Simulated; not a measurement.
# V_Li (site 2) (+1) in a 88-atom cell of Li5SbO5 (C2/m), part 2 of 2

One charge state (+1) of a vacancy in Li5SbO5 (C2/m), run in a cell of 88 host atoms with 1 Li taken out.

Plane-wave PAW DFT, PBEsol; relaxation and single points of a defect supercell at fixed charge in a uniform background.

So far: Set-up; Relaxing the atoms, PBEsol.

### 3. Levels and charges at this geometry

Level of this step: plane-wave PAW DFT, PBEsol; single point of a charged defect supercell on the structure relaxed with PBEsol.

The relaxed structure is kept and the sampling changed to a 2×2×2 shifted mesh. This run also reports how far each state near the gap is spread.

The sampling is now a 2×2×2 shifted mesh.

File qp1.point/input.yaml:

```yaml
crystal:
  checkpoint: "../qp1.relax_smeared.run"
  host: checkpoint
total_charge: 1
basis:
  ecutwfc: 420
  xc_grid: 2
hamiltonian:
  xc: pbesol
kpoints:
  mp_grid: { grid: [2, 2, 2], shift: [0.5, 0.5, 0.5] }
scf:
  occupations: { method: fermi_dirac, width: 0.01 }
  max_iter: 60
output:
  forces: true
  eigenvalues: true
  charged_corrections:
    epsilon: [3.28, 3.42, 3.24]
    static_epsilon: [[14.06, 0.0, 0.71], [0.0, 11.71, 0.0], [0.71, 0.0, 10.3]]
    defect_position: [0.5, 0.5, 0.75]
  eigenstates: { localisation: true }
  populations: true
  band_densities: [{ bands: [v1, v1] }, { bands: [c1, c1] }]
  write_density: true
  write_potential: true
  volumetric_format: npy
  elf: true
checkpoint:
  read: "../qp1.relax_smeared.run"
  write: "../qp1.point.run"
  compress: false
  write_wavefunctions: false
  write_every: 100000
```

On the command line:

```
$ dft run input.yaml --threads 4 --pin off --max-ram 7536MiB --backend cpu --events-out ev --progress --plain --runs-dir out
```

Numbers of over 12 decimals in the logs are rounded to 6 here.

Output:

```text
[...]
crystal.checkpoint: the structure is that of <dir>, a `relax` run, at its step 5: its result, under pbesol at a charge of 1 e; 87 atoms read, 0 with a starting moment; crystal.structure_sha256 for this input is
[...]
Crystal: 87 atoms, lattice volume = 855.080 Å³
Basis set: ecut = 420 eV, 16739 PW (Γ), exchange–correlation on 144×144×160 points (8 copies of the dense FFT grid, shifted against one another)
Bands: 325, of which v1, the nominal top of the filled ones, is band 238 counted from 1 (237 counted from 0)
Symmetry: 1 space group operations
[...]
k-points: 4 of 8 (time reversal used)
[...]
Stability of the state it starts from, as read at its close in the unpolarized treatment: not read negative (Ritz values of 1 − χ₀K, real part plus size of imaginary part, from 1.0 to 1.1, by its mixing steps under no symmetry)
[...]
iter 1 solved again at ethr=5.08e-5 eV; its pass at ethr=3.10e-3 eV (dr2=2.42e-1 eV) is discarded
[...]
SCF iter  17: F=-81682.421217 eV  HF=-81682.421217 eV  |F-HF|=5.65e-8  |Δ(HF+E_count)|=   1.68e-8  Δρ=2.49e-6  dr2=6.63e-8  ethr=2.10e-11  ⟨swp⟩=18.2  Hψ=9131  notcnv=0
SCF 1 converged in 17 iterations: F = -81682.421217 eV  dr2 = 6.63e-8
[...]
SCF converged after 17 iterations
Free energy (F): -81682.421217 eV
[...]
Internal energy: -81682.396622 eV  (E = F + TS)
E sigma→0 (E₀):  -81682.408919 eV
Entropy (-TS):   -0.024595 eV (-0.283 meV/atom)
Fermi energy:    4.728122 eV
[...]
--- Forces (eV/Å), atoms counted from 1 ---
  atom   1  Li    -0.00762514    -0.00008172     0.00527827
  atom   2  Li     0.00069210    -0.00064161     0.00086613
  [... 13 atoms left out ...]
  atom  16  Li     0.01115110    -0.00092119    -0.00002790
  [... 3 atoms left out ...]
  atom  20  O      0.02309259     0.00065023     0.01403075
  [... 1 atom left out ...]
  atom  22  O      0.02711562     0.00011953    -0.04420144
  [... 13 atoms left out ...]
  atom  36  Li    -0.00552434     0.00278088     0.00596818
  [... 21 atoms left out ...]
  atom  58  Li    -0.00637882    -0.00167031     0.00438767
  [... 13 atoms left out ...]
  atom  72  Sb    -0.01558309     0.00131152     0.01900017
  [... 5 atoms left out ...]
  atom  78  Li    -0.01096558     0.00017789     0.00119504
  [... 3 atoms left out ...]
  atom  82  Sb     0.01202307     0.00078946    -0.01766622
  atom  83  O     -0.02737604     0.00036532     0.04237577
  [... 2 atoms left out ...]
  atom  86  O     -0.02469977     0.00150291    -0.01616123
  [... 1 atom left out ...]
  max |Σ_I F_I| component: 3.01e-6 eV/Å
--- Charged-cell corrections in eV (Makov–Payne, q = +1.000 e, ε = [3.280, 3.420, 3.240] of the electrons, [[14.060, 0.000, 0.710], [0.000, 11.710, 0.000], [0.710, 0.000, 10.300]] with the ions) ---
[...]
F Makov-Payne    = n/a  (the rows are of the electrons' constant alone; dft place-levels tells what screens the charge)
[...]
--- Band table (eV) ---
[...]
[... further k-points left out ...]
--- Löwdin populations: 87 sites ---
  site symbol       q [e]
     0     Li      2.2566
     1     Li      2.2430
  [... 13 atoms left out ...]
    15     Li      2.2532
  [... 3 atoms left out ...]
    19      O      6.9856
  [... 1 atom left out ...]
    21      O      6.9988
  [... 13 atoms left out ...]
    35     Li      2.2536
  [... 21 atoms left out ...]
    57     Li      2.2535
  [... 13 atoms left out ...]
    71     Sb     12.8309
  [... 5 atoms left out ...]
    77     Li      2.2532
  [... 3 atoms left out ...]
    81     Sb     12.8310
    82      O      6.9989
  [... 2 atoms left out ...]
    85      O      6.9858
  [... 1 atom left out ...]
  spilling = 0.009215 (of n_electrons = 476.000000)
--- Band densities, each state counted as filled ---
  window                                       electrons  max residual (eV)  cut levels
  bands: [v1, v1]                               2.000000             4.0e-9           0
  bands: [c1, c1]                               2.000000             1.3e-8           0
```

Run time: 2.9 min. Hardware: 4 threads of Arm Neoverse V1, shared host; peak memory 5 GiB; 10 min of CPU time.

Under PBEsol at a 2×2×2 shifted mesh the largest force component on this structure is 0.05 eV/Å.

States next to the filling edge at the first k-point, on the run's own zero (eigenstates.tsv). The participation number counts the atoms that a state is spread over, of 87; bands count from 0.

| spin | band | energy (eV) | occupation | participation | largest share on | share |
| --- | --- | --- | --- | --- | --- | --- |
| both | 232 | 4.644 | 2.00 | 17.4 | O30 | 0.09 |
| both | 233 | 4.657 | 2.00 | 15.9 | O8 | 0.09 |
| both | 234 | 4.678 | 1.99 | 18.1 | O84 | 0.08 |
| both | 235 | 4.685 | 1.97 | 21.1 | O41 | 0.08 |
| both | 236 | 4.707 | 1.78 | 26.8 | O21 | 0.07 |
| both | 237 | 4.722 | 1.28 | 29.1 | O30 | 0.05 |
| both | 238 | 4.753 | 0.15 | 20.1 | O20 | 0.09 |
| both | 239 | 8.447 | 0.00 | 59.9 | Sb50 | 0.03 |
| both | 240 | 8.769 | 0.00 | 55.2 | Sb50 | 0.03 |
| both | 241 | 8.854 | 0.00 | 49.1 | Sb6 | 0.04 |
| both | 242 | 9.071 | 0.00 | 45.2 | Sb17 | 0.04 |

Löwdin populations of the atoms near the centre, and their excess over far atoms of the same element, which can also hold differences between inequivalent host sites (the log counts sites from 0):

| atom | distance from the centre (Å) | electrons | excess |
| --- | --- | --- | --- |
| O83 | 2.06 | 6.999 | -0.031 |
| O22 | 2.07 | 6.999 | -0.031 |
| O86 | 2.30 | 6.986 | -0.044 |
| O20 | 2.30 | 6.986 | -0.044 |
| Li78 | 2.43 | 2.253 | -0.001 |
| Li16 | 2.44 | 2.253 | -0.001 |
| Sb72 | 2.89 | 12.831 | -0.037 |
| Sb82 | 2.89 | 12.831 | -0.036 |

ELF in the ac plane at fractional y = 0.500, through the centre, with atoms of Li and Sb within 0.45 Å of it. It is the smooth field of the valence electrons, not physical close to the nuclei.

Ten even steps from '_' (0.00) to '@' (0.95), each cell a mean:
```
__..--++****--______....::______::==**##**::____....::..__
::--**%%%%##==__..::====::::::::++##%%%%##::__..--==--::..
::++%%%%%%**::..==######++::..--**%%%%%%++....++######==::
..==####**::__::**%%%%%%++::__::++####==..__==%%%%%%%%++..
::....::..____..++##%%**--..__..::::..______==%%%%%%##--..
@@++__..::::____::--==::______________..____..==++++::..##
##::::**####==..__________________--++**++::__________..**
__::**%%%%%%##::____::====::____::**%%%%%%==____..====::..
..--##%%%%%%**....==##%%##==....==##%%%%##==__::**%%%%##--
::::==****++::__--##%%%%##==::::--++****==....++%%%%%%**--
....::::::..__..++%%%%##++::......::::::..__..**%%##**==::
____..::::..____--++++==::______..::......____--====--..__
__..::==**++--____......::______::--++**++::____....::..__
::--**##%%%%==..__..::----::::::==##%%%%##::__..::==--::::
::++##%%%%##--__::++####**--..--**%%%%%%++....++######++::
..==####**--__..++%%%%%%##==..::++####++::__--%%%%%%%%**::
::....::..____..++%%%%%%++........::::..____--##%%%%##--..
@@++__..::::..__::==++==..==@@%%::__..::..__..==++++::..##
**::--**####==..__________==##==..==####++::__________..**
__::**%%%%%%**::__..--++==..__..==%%%%%%##--____::====::..
..==##%%%%%%++....++%%%%##++..::**%%%%%%**::__--##%%%%**--
::--++****++..__==%%%%%%##==::::==****++::__..**%%%%%%**--
....::::::..__..++##%%##++::....::::::..____::**####**--..
____::::....____::====--::______..::::::::__..--==--::..__
```
Columns run along a (10.5 Å), rows up along c (11.6 Å). Atoms in or near the plane, at fractional coordinates: Li at (0.00, 0.25), Sb at (0.00, 0.00), Li at (0.00, 0.75), Sb at (0.00, 0.50), Li at (0.50, 0.25), Sb at (0.50, 0.00), Sb at (0.50, 0.50).

Electrostatic potential energy in the ac plane at fractional y = 0.500, through the centre, with atoms of Li and Sb within 0.45 Å of it. With pseudopotentials it is smooth inside the atoms' cores, unlike the true potential.

Values in eV, 13 rows by 16 columns, each cell a mean:
```
-17  -6   3   9   9   8  -7 -19 -17  -7  -2   9   9   7  -7 -19
  5  -1   3   9   9   2   0   3   6   3   3   9   9  -1  -6   3
 -7   5   9   9   9   7  10  11  11  11  10   8   9   2   5   1
-11   6   7   9   8   9  11  11  11  11  10   9   9   9   7 -10
  6   0 -12   8   8   9   7  10   8   5  -4   8   9   9   3   6
-15  -9   6   9   9   0  -8  -8 -15  -9   6   9   9   4  -6  -8
-20 -12   6   9   9   8  -5 -20 -20 -12   6   9   9   8  -5 -20
 -6  -4  -2   9   9   8  -1  -9  -6  -6  -7   9   9   7  -2 -10
  5   6   9   9   9  -1  -5   6   5   5   8   9   9  -7  -7   6
-17   4   9   9   9   9   8 -10 -17   4   9   9   9   9   8 -10
  2   3  -7   8   8   9   8   0   2   3  -2   8   8   9   8   0
 -2  -4  -1   9   9   1  -9   2  -2  -2   3   9   9   4  -5   2
-20 -12   6   9   9   6  -4 -18 -20 -13   6   9   9   7  -3 -18
```
Columns run along a (10.5 Å; values clipped at the 3rd and 97th percentile), rows up along c (11.6 Å). Atoms in or near the plane, at fractional coordinates: Li at (0.00, 0.25), Sb at (0.00, 0.00), Li at (0.00, 0.75), Sb at (0.00, 0.50), Li at (0.50, 0.25), Sb at (0.50, 0.00), Sb at (0.50, 0.50).

Valence density in the ac plane at fractional y = 0.500, through the centre, with atoms of Li and Sb within 0.45 Å of it. It is the smooth field of the valence electrons, not physical close to the nuclei.

Ten steps, logarithmic in the rise over the least value, from '_' (0 e/Å³) to '@' (17 e/Å³), each cell a mean:
```
%%**----::::..______..::==##@@##==------::..____....--**%%
==--======--..____..::----====----==++==::..____..::--====
::--==++==::..__..--====--::..::--====--..__..::--====--::
..::::--::..__..::======::..__....::::..____..--++++==::..
--::....______..::::--::..__________________..--====--..::
##++..__________......______________________..........::**
**--..::::::..______________________........__________::**
....::==++==::..______....______..::--==--..______........
..::--++++==::..__..::--::......::--====--..__..::------::
::--------::..__..--==++==::::::--------..____::--++++--::
****==::..______..--========****++--::..______::--====--++
@@%%++::....____..::::::==##@@@@**--....______....::--++%%
@@**==--::::..____....::==##@@%%++----::....____....--++%%
==--======--..____....::--====----==++==::..____..::----==
::::==++==::..__..::--==--::::::--++++==::..__::--====--::
..::::--::..____..--++++==::....::----....__..--++**++--..
--::....________..--==--::..::--......______..--====--....
##++..__________..........==####--__________..........::**
**--..::::::..__________..==**++....::::....__________::**
....--==++==::..____............::==++==::..______........
..::==++++==::__..::--==--::....--==++==::..__..::------..
::----==--::..__..--++++==--::::------::..____::==++==--::
**++--::..______..--====--==****==::....____..::--==----++
@@##==::....____....::::==##@@@@**--......____....::--**@@
```
Columns run along a (10.5 Å), rows up along c (11.6 Å). Atoms in or near the plane, at fractional coordinates: Li at (0.00, 0.25), Sb at (0.00, 0.00), Li at (0.00, 0.75), Sb at (0.00, 0.50), Li at (0.50, 0.25), Sb at (0.50, 0.00), Sb at (0.50, 0.50).

From the caveats of place-levels on the PBEsol run of this state at a 2×2×2 shifted mesh, each cut to its opening words:

- charge +1: it parts from the run at its places by a charge that spreads by about 5.3 Å along one vector (1.9 Å or more is wide), by its potential at epsilon [3.28, 3.42, [...]
- charge +1: its displacements don't fall off away from the defect: farther atoms stand 0.074 Å off the host's places

### 4. Outcome

```
charge                                                                 : +1
total moment                                                           : none, the run has no spin polarisation
energy over the lowest state of this charge, uncorrected               : 0.05 eV
energy gained in the first finished relaxation of this state as set up : 1.35 eV, from the randomly displaced start
largest displacement from the ideal sites                              : 0.24 Å
atoms nearest to the centre                                            : O 2.06, O 2.07, O 2.30, O 2.30, Li 2.43, Li 2.44 Å
states at the filling edge                                             : filled in part
```

In words: At charge +1 the cell relaxes by 1.35 eV from its start (a figure that depends in part on that start) in its first finished relaxation; after the last one (PBEsol) atoms stand up to 0.24 Å from the ideal sites. place-levels (PBEsol) holds charge +1 at 2 μB (lowest) and 0 μB (0.04 eV over the lowest), and puts (+1/0) at 0.00 eV (with band filling) above the valence top, with a gap of 3.13 eV. Another run of this charge, with another spin or start, lies 0.05 eV lower under PBEsol at a 2×2×2 shifted mesh, a margin that sampling or further relaxation can turn. The energy fell by 1.352 eV from the randomly displaced start; against the sites as typed, O74 ends farthest off, by 0.24 Å, once the mean shift is taken out. Under PBEsol at a 2×2×2 shifted mesh, some levels at the filling edge are filled in part, under a smearing of 0.01 eV. Fixed occupations did not converge here, and a width of 0.01 eV did. Keep in mind: the images are only 8.1 Å apart; PBEsol makes the gap too small and tends to spread out bound carriers; spin–orbit coupling, which can matter with heavy atoms, is left out.

[Logs are printed without paths, hosts, clocks, repeated set-up lines and the standing remarks that a program may print on its own settings, such as how far it seeks lower states.]

[Hosts, paths, dates, database ids (printed as entryN), source tags and the programs' standing remarks are cut or masked in the printed files.]

[A defect's name tells the site on which it was built; relaxed atoms can leave that site.]

[For some hosts the program warned that the k-mesh of the response run may be too coarse for force constants and the static dielectric constant; such warnings are not shown here.]
